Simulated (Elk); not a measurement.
# Cost against accuracy in the optics of GaAs, part 2 of 2

Settings are changed, step by step, from a base run on GaAs.

Elk 11.2.3 (patched build); DFT, PBE, all-electron APW+lo, Dirac cores, scalar-relativistic bands, independent-particle optical response without local fields.

So far, electronic dielectric constant ε∞, mean over x, y and z (by symmetry where fewer were run): step 3 (independent particles) 19.0.

## 6. RPA with local fields with scissors of 3 eV

Level of this step: DFT, PBE, all-electron APW+lo, Dirac cores, scalar-relativistic bands, RPA, optical limit (Elk).

The induced potential is part of this response.

File elk.in:

```
tasks
  320

fxctype
  1

gmaxrf
  2.0

optcomp
  1 1

xctype
  20

nempty
  12

lorbcnd
  .true.

rgkmax
  7.0

swidth
  0.0055124

wplot
  400 100 0
  0.0 0.51449

scissor
  0.110248

sppath
  './'

avec
  0.000000000000 5.341972295398 5.341972295398
  5.341972295398 0.000000000000 5.341972295398
  5.341972295398 5.341972295398 0.000000000000

atoms
  2
  'As.in'
  1
  0.750000000000 0.750000000000 0.750000000000   0.000 0.000 0.000
  'Ga.in'
  1
  0.000000000000 0.000000000000 0.000000000000   0.000 0.000 0.000

ngridk
  11 11 11
```

On the command line:

```
$ OMP_NUM_THREADS=4 elk
```

The program printed:

```text
┌─────────────────────────────────┐
│ Elk code version 11.2.3 started │
└─────────────────────────────────┘

Info(readinput): the functional depends on the density's gradient
 muffin-tin radial points multiplied by    2.00000
 (not where nrmtscf is given)

┌────────────────────┐
│ Current task : 320 │
└────────────────────┘
Info(checkmt): changed muffin-tin radius of species 1 (As) from   2.4000 to   2.2881
Info(checkmt): changed muffin-tin radius of species 2 (Ga) from   2.4000 to   2.2881

Info(findsymcrys): atomic basis shift (lattice) :
  0.2500000000      0.2500000000      0.2500000000
See GEOMETRY.OUT for new atomic positions

Info(tddftlr):
 Dielectric tensor written to EPSILON_TDDFT_ij.OUT
 Inverse written to EPSINV_TDDFT_ij.OUT
 Macroscopic part written to EPSM_TDDFT_ij.OUT
 for components
  i = 1, j = 1

 Faraday angle parameters Δδ and Δβ written to FARADAY.OUT
 MOKE Kerr angle written to KERR_TDDFT.OUT
 Magnetic linear dichroism (MLD) spectrum written to MLD.OUT

 Note that the q-vector is zero and therefore the head of the
 tensor is a 3 × 3 matrix and the wings are 3 × ngrf matrices

┌──────────────────┐
│ Elk code stopped │
└──────────────────┘
```

Wall time 5.4 min (4 threads of Arm Neoverse V2, shared host); peak memory 0.09 GiB; 20 min of CPU time.

This step gave:

* electronic dielectric constant ε∞, mean over x, y and z (by symmetry where fewer were run): 8.193
* main peak of Im epsilon, first axis: 7.162 eV

The runs together. Im ε against photon energy; read off at these points:

```
photon energy (eV)  base run  RPA with local fields with scissors of 3 eV
              0.00         0                                            -
              0.50      9.35                                       0.0322
              1.00      1.54                                       0.0693
              1.50      5.73                                        0.118
              2.00      11.6                                        0.196
              2.13      17.3                                        0.226
              2.50      9.73                                        0.359
              3.00      12.2                                        0.980
              3.50      11.1                                         9.79
              4.00      25.8                                         1.70
              4.10      27.9                                         1.68
              4.50      11.9                                         5.57
              4.90      19.3                                         6.52
              5.00      18.4                                         10.7
              5.50      9.03                                         9.10
              6.00      6.14                                         11.0
              6.50      5.72                                         9.50
              7.00      5.07                                         20.5
              7.17      3.69                                         24.0
              7.50      2.97                                         10.7
              8.00      2.85                                         17.3
              8.50      1.99                                         8.26
              9.00      1.90                                         6.00
              9.50      1.81                                         5.34
             10.00      1.21                                         5.57
             10.50      1.05                                         3.20
             11.00     0.976                                         2.79
             11.50     0.757                                         1.89
             12.00     0.595                                         1.97
             12.50     0.563                                         2.06
             13.00     0.499                                         1.35
             13.50     0.413                                         1.12
```

ε∞ goes from 19.0 to 8.19, at 16 times the base run's time with the bands' step included (this step alone took 5.4 min, against 1.6 s). Kernel and scissors change together here, so their effects are mixed.

## 7. Runs side by side

Times include the step that made the bands; memory is that of the last step alone.

Times are for 4 threads of Arm Neoverse V2, shared host. Results by setting:

```
no.                                            run  electronic dielectric constant ε∞, mean over x, y and z (by symmetry where fewer were run)     time  memory (GiB)
  1                          independent particles                                                                                       19.01     21 s          0.04
  2  RPA with local fields with scissors of 1.5 eV                                                                                       10.56  5.5 min           0.1
  3    RPA with local fields with scissors of 2 eV                                                                                       9.581  5.5 min          0.11
  4    RPA with local fields with scissors of 3 eV                                                                                       8.193  5.7 min          0.09
```

## 8. Outcome

```yaml
electronic_dielectric_constant_eps_infinity_mean_over_x_y_and_z_by_symmetry_where_fewer_were_run_independent_particles: 19.0
```

**Reading.** ε∞ moves most in “RPA with local fields with scissors of 3 eV” (-57 %), “RPA with local fields with scissors of 2 eV” (-50 %) and “RPA with local fields with scissors of 1.5 eV” (-44 %). On the mesh the gap is 0.52 eV and the least direct gap 0.52 eV. Across the runs of step 7 the electronic dielectric constant ε∞, mean over x, y and z (by symmetry where fewer were run) runs from 8.19 (RPA with local fields with scissors of 3 eV) to 19.0 (independent particles), while the wall time spans a factor of 16. In the base spectrum excitons and phonon-assisted transitions are missing, and so are local fields; PBE gaps are as a rule too small, which pulls the onset down and ε∞ up. In the base run the sum runs over mesh points 0.17 Å⁻¹ apart with no interpolation, so peaks are partly noise of the mesh; over so small a direct gap single mesh points weigh heavily, so ε∞, n and their changes from run to run can be far off.

[Machine, clock and banner lines and Python warnings are left out of the logs.]

[Logs are printed without paths, hosts, clocks, repeated set-up lines and the standing remarks that a program may print on its own settings, such as how far it seeks lower states.]

[Hosts, paths, dates, database ids (printed as entryN), source tags and the programs' standing remarks are cut or masked in the printed files.]
